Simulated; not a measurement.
# Formation energy and levels of the interstitial Mg_i (void) in SrO (Fm-3m)

Wanted: the transition levels of a interstitial in SrO (Fm-3m), from a cell of 54 host atoms with 1 Mg put in.

Calculated with an electronic-structure code; place-levels on r2SCAN runs: charge-transition levels and formation energies with image-charge correction and potential alignment at the atomic sites; PAW set soft_1.

### 1. Starting point

The cell holds 55 atoms: 27 Sr, 27 O and 1 Mg. Its edges and angles: a = 10.947 Å, b = 10.947 Å, c = 10.947 Å, α = 60.0°, β = 60.0°, γ = 60.0°. It derives from SrO (space group Fm-3m). Nearest the centre at fractional (0.250, 0.250, 0.917): Mg55 at 0.00 Å, O26 at 2.23 Å, Sr1 at 2.23 Å, Sr11 at 2.23 Å, O20 at 2.23 Å, Sr23 at 2.23 Å, O8 at 2.23 Å, O30 at 2.23 Å.

Structure file:

```xyz
55
Lattice="0.0000 7.7404 7.7404 7.7404 0.0000 7.7404 7.7404 7.7404 0.0000" Properties=species:S:1:pos:R:3 pbc="T T T"
Sr    2.5801    2.5801    2.5801
O     0.0000    0.0000    0.0000
Sr    5.1603    5.1603    2.5801
O     2.5801    2.5801    0.0000
Sr    7.7404    7.7404    2.5801
O     5.1603    5.1603    0.0000
Sr    5.1603    2.5801    5.1603
O     2.5801    0.0000    2.5801
Sr    7.7404    5.1603    5.1603
O     5.1603    2.5801    2.5801
Sr   10.3205    7.7404    5.1603
O     7.7404    5.1603    2.5801
Sr    7.7404    2.5801    7.7404
O     5.1603    0.0000    5.1603
Sr   10.3205    5.1603    7.7404
O     7.7404    2.5801    5.1603
Sr   12.9007    7.7404    7.7404
O    10.3205    5.1603    5.1603
Sr    2.5801    5.1603    5.1603
O     0.0000    2.5801    2.5801
Sr    5.1603    7.7404    5.1603
O     2.5801    5.1603    2.5801
Sr    7.7404   10.3205    5.1603
O     5.1603    7.7404    2.5801
Sr    5.1603    5.1603    7.7404
O     2.5801    2.5801    5.1603
Sr    7.7404    7.7404    7.7404
O     5.1603    5.1603    5.1603
Sr   10.3205   10.3205    7.7404
O     7.7404    7.7404    5.1603
Sr    7.7404    5.1603   10.3205
O     5.1603    2.5801    7.7404
Sr   10.3205    7.7404   10.3205
O     7.7404    5.1603    7.7404
Sr   12.9007   10.3205   10.3205
O    10.3205    7.7404    7.7404
Sr    2.5801    7.7404    7.7404
O     0.0000    5.1603    5.1603
Sr    5.1603   10.3205    7.7404
O     2.5801    7.7404    5.1603
Sr    7.7404   12.9007    7.7404
O     5.1603   10.3205    5.1603
Sr    5.1603    7.7404   10.3205
O     2.5801    5.1603    7.7404
Sr    7.7404   10.3205   10.3205
O     5.1603    7.7404    7.7404
Sr   10.3205   12.9007   10.3205
O     7.7404   10.3205    7.7404
Sr    7.7404    7.7404   12.9007
O     5.1603    5.1603   10.3205
Sr   10.3205   10.3205   12.9007
O     7.7404    7.7404   10.3205
Sr   12.9007   12.9007   12.9007
O    10.3205   10.3205   10.3205
Mg    9.0305    9.0305    3.8702
```

The host's dielectric constants go in as inputs: 3.86 for the electrons alone, 21.43 with the ions, computed on the host (DFPT, PBEsol, on the r2SCAN cell), and a cell off the functional's own equilibrium shifts the ionic part.

The cell's shortest repeat is 10.9 Å.

### 2. What was run first

Levels follow from differences of total energies between charge states, each relaxed by itself.

Random displacements of about 0.05 Å break the site symmetry at the start, so that the relaxation can reach a distorted minimum if there is one. Forces are taken at one point at (¼, ¼, ¼). The cell holds 1 electron fewer than the neutral one, with a uniform background that keeps it neutral on the whole. The electron count is odd, so at least one spin is unpaired; this run locks the moment at 1 μB.

The sampling was tested on the host first: at the k-points planned (1x1x1 shifted 0.25 0.25 0.25) its energy lies 0.003 eV an atom from the dense-mesh value, under the bound of 0.02 eV set for this test; that bounds the host's error, not the defect's.

One state's input; the others differ in charge, spin, start and seed, and in occupations where the table says so.

The input, qp1_M1.relax/input.yaml:

```yaml
crystal:
  lattice:
    - [0.0, 2.58013597, 2.58013597]
    - [2.58013597, 0.0, 2.58013597]
    - [2.58013597, 2.58013597, 0.0]
  atoms:
    - { symbol: Sr, position: [0.5, 0.5, 0.5] }
    - { symbol: O, position: [0.0, 0.0, 0.0] }
  supercell: [3, 3, 3]
  defects: [{ interstitial: { symbol: Mg, position: [0.25, 0.25, 0.916667] } }]
total_charge: 1
basis:
  ecutwfc: 500
  xc_grid: 2
hamiltonian:
  xc: r2scan
  pseudopotentials: { kind: paw, paw: { folder: soft_1 } }
kpoints:
  mp_grid: { grid: [1, 1, 1], shift: [0.25, 0.25, 0.25] }
magnetization:
  spin_polarized: true
  initial_magnetization: 1
  spin_locking: { lock_magnetization: hard }
scf:
  occupations: { method: fixed }
  max_iter: 100
output:
  forces: true
  charged_corrections: { epsilon: 3.86, static_epsilon: 21.43 }
relax:
  f_tol: 0.02
  max_steps: 80
  random_displacement: { amplitude: 0.05, seed: 6059 }
checkpoint:
  write: "../qp1_M1.relax.run"
  compress: false
  write_wavefunctions: true
  write_every: 100000
```

Started as:

```sh
dft run input.yaml --threads 4 --pin off --max-ram 15073MiB --backend cpu --events-out ev --progress --plain --runs-dir out
```

The relaxed structure is kept and the sampling changed to a 2×2×2 shifted mesh.

The run of this state that the levels use, under r2SCAN:

The input, qp1_M1.point/input.yaml:

```yaml
crystal:
  checkpoint: "../qp1_M1.relax.run"
  host: checkpoint
total_charge: 1
basis:
  ecutwfc: 500
  xc_grid: 2
hamiltonian:
  xc: r2scan
  pseudopotentials: { kind: paw, paw: { folder: soft_1 } }
kpoints:
  mp_grid: { grid: [2, 2, 2], shift: [0.5, 0.5, 0.5] }
magnetization:
  spin_polarized: true
  initial_magnetization: 1
  spin_locking: { lock_magnetization: hard }
scf:
  occupations: { method: fermi_dirac, width: 0.01 }
  max_iter: 100
output:
  forces: true
  eigenvalues: true
  charged_corrections:
    epsilon: 3.86
    static_epsilon: 21.43
    defect_position: [0.25, 0.25, 0.916667]
  eigenstates: { localisation: true }
  populations: true
  efg: {}
checkpoint:
  read: "../qp1_M1.relax.run"
  write: "../qp1_M1.point.run"
  compress: false
  write_wavefunctions: false
  write_every: 100000
```

Relaxations under r2SCAN at one point at (¼, ¼, ¼); times on 4 threads of Arm Neoverse V1, shared host:

```
charge  moment (μB)  occupations    outcome  steps  largest displacement against the far atoms (Å)     time
     0            0        fixed  converged     15                                            0.40  4.7 min
    +1            1        fixed  converged      9                                            0.39  8.3 min
    +2            0        fixed  converged      5                                            0.37  2.1 min
     0            2        fixed  converged      8                                            0.38    7 min
```

Single points under r2SCAN at a 2×2×2 shifted mesh; times on 4 threads of Arm Neoverse V1, shared host:

```
charge  moment (μB)  occupations    outcome     time
     0            0  fermi-dirac  converged  2.4 min
    +1            1  fermi-dirac  converged  5.8 min
    +2            0  fermi-dirac  converged  2.2 min
     0            2  fermi-dirac  converged  6.4 min
```

Distances (Å) from Mg55 to the nearest atoms after relaxation with r2SCAN:

```
charge  moment (μB)      1.      2.      3.      4.       5.       6.
     0            0  O 1.97  O 1.97  O 1.97  O 1.98  Sr 2.61  Sr 2.61
     0            2  O 1.97  O 1.97  O 1.98  O 1.98  Sr 2.61  Sr 2.61
    +1            1  O 1.97  O 1.97  O 1.97  O 1.98  Sr 2.61  Sr 2.61
    +2            0  O 1.97  O 1.97  O 1.97  O 1.98  Sr 2.60  Sr 2.60
```

### 3. Placing the levels, r2SCAN

A charged cell interacts with its images and the background, and its potential has another zero than the host's. place-levels removes the first by a point-charge model, screened by the static dielectric constant since the ions have relaxed around the charge, and the second by comparing potentials at atoms far from the defect.

The host is a run of the defect-free crystal in the same cutoffs, grids and k-points, so that basis and sampling errors cancel in part in the differences. Its band edges come from a run of the primitive cell that searches the zone for them. Chemical potentials are energies per atom of Mg (hcp), run with the same functional and cutoff.

The input, levels.point.yaml:

```yaml
host:
  run: host.point.run
  levels_from: { run: edges.point.run }
states: [q0.point.run, qp1_M1.point.run, qp2.point.run, q0_M2.point.run]
geometry_from:
  q0.point.run: q0.relax.run
  qp1_M1.point.run: qp1_M1.relax.run
  qp2.point.run: qp2.relax.run
  q0_M2.point.run: q0_M2.relax.run
chemical_potentials:
  Mg:
    energy: -1926.407918
    dataset: "<sha256 of the dataset>"
epsilon: 3.86
static_epsilon: 21.43
vertical:
  - { from: qp1_M1.point.run, to: qp1_M1.point_neutral.run }
  - { from: qp2.point.run, to: qp2.point_neutral.run }
```

Started as:

```sh
dft place-levels levels.point.yaml -- --threads 4 --pin off --max-ram 15073MiB
```

Numbers of over 12 decimals in the logs are rounded to 6 here.

What it wrote:

```text
[... repeated set-up lines and file paths are left out, and long positions are rounded to six places ...]
(+2/+1) 3.770 eV above the valence edge, 0.029 eV under the conduction edge
(+1/0) 3.854 eV above the valence edge (+3.926 eV without the band-filling correction), in the conduction band
formation energy of charge +2: -2.266 eV with the Fermi level at the valence edge
formation energy of charge +1: +1.503 eV with the Fermi level at the valence edge
formation energy of charge 0: +5.357 eV with the Fermi level at the valence edge
vertical +1 to 0: no energy, since no alignment is typed
  the change from vertical[0].from (qp1_M1.point.run) to vertical[0].to (qp1_M1.point_neutral.run): by its potential at epsilon 3.86 it stands at 0.955 0.934 0.484, with an rms radius of about 6.6 Å (3.9 3.9 3.6 Å across the planes of the cell's vectors); [...]
vertical +2 to 0: no energy, since no alignment is typed
  the change from vertical[1].from (qp2.point.run) to vertical[1].to (qp2.point_neutral.run): by its potential at epsilon 3.86 it stands at 0.870 0.869 0.538, with an rms radius of about 6.7 Å (3.9 3.9 3.9 Å across the planes of the cell's vectors); [...]
  edges by r2scan of host.levels_from (edges.point.run), its mesh sampled to repeats of 32.84 Å (the valence edge +0.086 eV and the conduction edge -0.223 eV from those of the host's own run), gap 3.799 eV; the host is sampled to repeats of 21.89 Å
  the defect's cells are sampled to repeats of 21.89 Å, like sampling
  charge +2: -113374.6531 eV with its correction of +0.852 eV, at epsilon 21.43, aligned at sites: +0.2269 eV, mean over 22 atomic sites at or beyond 5.47 Å from the defect at [0.2500, 0.2500, 0.9167], with +0.000000 for the charge's moments and without [...]
  charge +1: -113363.3673 eV with its correction of +0.352 eV, at epsilon 21.43, aligned at sites: +0.2529 eV, mean over 22 atomic sites at or beyond 5.47 Å from the defect at [0.2500, 0.2500, 0.9167], with +0.000000 for the charge's moments and without [...]
  states[1] (qp1_M1.point.run): levels filled in part (TS 0.002 eV): its energy is of no whole electron's
  charge 0: +0.000 eV for its dipole among its images, +0.000 omitted
  states[0] (q0.point.run): levels filled in part (TS 0.002 eV): its energy is of no whole electron's
  charge 0: states[3] (q0_M2.point.run) stands 0.294 eV higher, with a moment of 2.00 μB against 0.00
  states[3] (q0_M2.point.run): levels filled in part (TS 0.005 eV): its energy is of no whole electron's
  of states[2] (qp2.point.run): how wide its charge is, is not read beside other atoms or cores, and a band state would take no correction. [...]
  of states[1] (qp1_M1.point.run): how wide its charge is, is not read beside other atoms or cores, and a band state would take no correction. [...]
  of states[0] (q0.point.run): a band-filling correction moves a carrier to the host's band edge, which changes its energy by -0.072 eV; [...]
  of states[3] (q0_M2.point.run): its alignment with the host at atomic sites is doubtful: the mean over the far sites moves by -0.0963 eV from their farther parts to their nearer, more than 0.05 eV. [...]
  vertical[0].from (qp1_M1.point.run): levels filled in part (TS 0.002 eV): its energy is of no whole electron's
  of vertical[0].from (qp1_M1.point.run): its displacements don't fall off away from the defect: farther atoms stand 0.032 Å off the host's places. [...]
  vertical[0].to (qp1_M1.point_neutral.run): levels filled in part (TS 0.005 eV): its energy is of no whole electron's
  of vertical[0].to (qp1_M1.point_neutral.run): its displacements don't fall off away from the defect: farther atoms stand 0.032 Å off the host's places. [...]
  of vertical[1].from (qp2.point.run): its displacements don't fall off away from the defect: farther atoms stand 0.027 Å off the host's places. [...]
  vertical[1].to (qp2.point_neutral.run): levels filled in part (TS 0.007 eV): its energy is of no whole electron's
  of vertical[1].to (qp2.point_neutral.run): its displacements don't fall off away from the defect: farther atoms stand 0.027 Å off the host's places. [...]
```

Elapsed: 0.44 s, on 4 threads of Arm Neoverse V1, shared host.

Levels between the charges placed, in eV above the valence top:

```
        gap (eV)  (+2/+1)  (+1/0)
r2SCAN      3.80     3.77    3.85
```

Corrections by state:

```
charge  moment (μB)  image terms and alignment (eV)  band filling (eV)  ε used  over the lowest of its charge, as the program ranks them, band filling apart (eV)
    +2          0.0                           0.852                  -   21.43                                                                              0.000
    +1          1.0                           0.352                  -   21.43                                                                              0.000
     0          0.0                           0.000             -0.072       -                                                                              0.000
     0          2.0                           0.000                  -       -                                                                              0.294
```

The charged structures listed were also run neutral, and place-levels reads from each pair, by the potential or the spins, how wide the charge is by which they differ; that can be the carrier of either run.

```
charge  rms radius (Å)  spread where it is widest against the cell (Å)  wide from (Å)  reading
    +2             6.7                                            3.88           1.55     wide
    +1             6.6                                            3.91           1.55     wide
```

The neutral runs of these pairs need not share the spin of the lowest neutral state, and very wide values only mean spread over the cell.

From the program's caveats on the states, each cut to its opening words:

- charge +2, +1 (1 μB): how wide its charge is, is not read beside other atoms or cores, and a band state would take no correction
- charge +2: its alignment with the host at atomic sites is doubtful: the mean over the far sites moves by -0.0756 eV from their farther parts to their nearer, more than [...]
- charge +2: its displacements don't fall off away from the defect: farther atoms stand 0.027 Å off the host's places
- charge +1 (1 μB): its alignment with the host at atomic sites is doubtful: the mean over the far sites moves by -0.0941 eV from their farther parts to their nearer, more than [...]
- charge +1 (1 μB): its displacements don't fall off away from the defect: farther atoms stand 0.032 Å off the host's places
- charge +1 (1 μB): its moments are held at its close (magnetization.spin_locking), by a field of 0.078 eV a Bohr magneton, and its energy and levels are of the state that this [...]
- charge +1 (1 μB), 0 (2 μB): flagged: stability check not made
- charge 0: a band-filling correction moves a carrier to the host's band edge, which changes its energy by -0.072 eV
- charge 0: its alignment with the host at atomic sites is doubtful: the mean over the far sites moves by -0.1089 eV from their farther parts to their nearer, more than [...]
- charge 0: its displacements don't fall off away from the defect: farther atoms stand 0.035 Å off the host's places
- charge 0 (2 μB): its alignment with the host at atomic sites is doubtful: the mean over the far sites moves by -0.0963 eV from their farther parts to their nearer, more than [...]
- charge 0 (2 μB): its displacements don't fall off away from the defect: farther atoms stand 0.031 Å off the host's places
- charge 0 (2 μB): its moments are held at its close (magnetization.spin_locking), by a field of 0.244 eV a Bohr magneton, and its energy and levels are of the state that this [...]

The host's formation energy from the elements is -2.976 eV per atom; it sets how far the chemical potentials can move.

Limit set by the element alone; other compounds of these elements are not counted. Chemical potentials from the elements' reference states: O 0.00 eV, Sr -5.95 eV, Mg 0.00 eV. Formation energy by charge state (O-rich; gap 3.80 eV):

```
charge  at valence top (eV)  at conduction bottom (eV)  correction included (eV)
    +2                -2.27                       5.33                      0.85
    +1                 1.50                       5.30                      0.35
     0                 5.36                       5.36                     -0.07
```

(Fermi level (eV), lowest formation energy (eV)): (0.00, -2.27), (0.35, -1.58), (0.69, -0.89), (1.04, -0.20), (1.38, 0.49), (1.73, 1.18), (2.07, 1.88), (2.42, 2.57), (2.76, 3.26), (3.11, 3.95), (3.45, 4.64), (3.80, 5.30)

Limit set by the element alone; other compounds of these elements are not counted. Chemical potentials from the elements' reference states: Sr 0.00 eV, O -5.95 eV, Mg 0.00 eV. Formation energy by charge state (Sr-rich; gap 3.80 eV):

```
charge  at valence top (eV)  at conduction bottom (eV)  correction included (eV)
    +2                -2.27                       5.33                      0.85
    +1                 1.50                       5.30                      0.35
     0                 5.36                       5.36                     -0.07
```

(Fermi level (eV), lowest formation energy (eV)): (0.00, -2.27), (0.35, -1.58), (0.69, -0.89), (1.04, -0.20), (1.38, 0.49), (1.73, 1.18), (2.07, 1.88), (2.42, 2.57), (2.76, 3.26), (3.11, 3.95), (3.45, 4.64), (3.80, 5.30)

### 4. The same at the relaxations' own k-points

The relaxations' own energies give the levels at their sampling, for comparison.

The input, levels.relax_mesh.yaml:

```yaml
host:
  run: host.relax.run
  levels_from: { run: edges.relax.run }
states: [q0.relax.run, qp1_M1.relax.run, qp2.relax.run, q0_M2.relax.run]
chemical_potentials:
  Mg:
    energy: -1926.407918
    dataset: "<sha256 of the dataset>"
```

Started as:

```sh
dft place-levels levels.relax_mesh.yaml -- --threads 4 --pin off --max-ram 15073MiB
```

What it wrote:

```text
(+2/+1) 3.847 eV above the valence edge (+3.904 eV without the band-filling correction), in the conduction band
[...]
formation energy of charge +2: -2.299 eV with the Fermi level at the valence edge
formation energy of charge +1: +1.548 eV with the Fermi level at the valence edge
formation energy of charge 0: +5.430 eV with the Fermi level at the valence edge
  edges by r2scan of host.levels_from (edges.relax.run), its mesh sampled to repeats of 32.84 Å (the valence edge +0.075 eV and the conduction edge -0.477 eV from those of the host's own run), gap 3.799 eV; the host is sampled to repeats of 10.95 Å
[... the lines on each state left out ...]
```

The job ended after 0.17 s (4 threads).

Levels between neighbouring charges, in eV above the valence top:

```
                        gap (eV)  (+2/+1)  (+1/0)
one point at (¼, ¼, ¼)      3.80     3.85    3.88
  a 2×2×2 shifted mesh      3.80     3.77    3.85
```

Going from one point at (¼, ¼, ¼) to a 2×2×2 shifted mesh moves formation energies against the elements by up to 0.07 eV; band-filling terms, which differ between samplings, are in these energies.

### 5. Results

| Quantity | Value |
| --- | --- |
| gap of the host | 3.80 eV (r2SCAN) |
| level (plus 2/plus 1) | 3.77 eV above the valence top |
| level (plus 1/0) | 3.85 eV above the valence top, past the conduction bottom (3.93 eV above the valence top without the band-filling term) |
| lowest of the charges placed, just above the valence top (0.02 eV) | +2 |
| lowest of the charges placed, just below the conduction bottom (0.02 eV) | +1 |
| lowest formation energy at mid-gap of the charges run, O-rich | 1.53 eV |
| lowest formation energy at mid-gap of the charges run, Sr-rich | 1.53 eV |

In words: Of the charges placed (0, +1 and +2), the lowest changes at 3.77 eV (+2/+1) above the valence top, in a gap of 3.80 eV. (+2/+1) lies nearer to a band edge than the share of the finite-size correction in it (0.50 eV), and that correction holds for a localised charge alone. (+2/+1) lies 0.03 eV from a band edge, less than the doubt on such levels. Charges above +2 and below 0 were not placed, so these runs say nothing of levels that involve them. States placed: +2 at 0 μB; +1 at 1 μB; 0 at 0 μB and 2 μB. Other spin states or structures, where not listed, weren't placed. The program finds carriers beyond a band edge of the host and adds a band-filling term at charge 0 (-0.07 eV); steps to such a charge show no bound level, and a defect level inside a band would be read the same way. Mg is taken at its element; compounds, which aren't counted here, bound the chemical potentials and would shift these formation energies. Going from one point at (¼, ¼, ¼) to a 2×2×2 shifted mesh moves formation energies against the elements by up to 0.07 eV; band-filling terms, which differ between samplings, are in these energies. The program doubts the alignment of potentials for at least one state, a sign that the cell is small. Keep in mind: r2SCAN makes the gap too small and tends to spread out bound carriers; where a gas molecule sets a chemical potential or the host's formation energy, its binding is uncorrected; force components of up to 0.19 eV/Å remain in a run at the final settings.

[Logs are printed without paths, hosts, clocks, repeated set-up lines and the standing remarks that a program may print on its own settings, such as how far it seeks lower states.]

[Hosts, paths, dates, database ids (printed as entryN), source tags and the programs' standing remarks are cut or masked in the printed files.]

[Where a table of states has a column of steps, it counts the stored structures, which are thinned; the runs took as many ionic steps or more.]

[A defect's name tells the site on which it was built; relaxed atoms can leave that site.]

[For some hosts the program warned that the k-mesh of the response run may be too coarse for force constants and the static dielectric constant; such warnings are not shown here.]
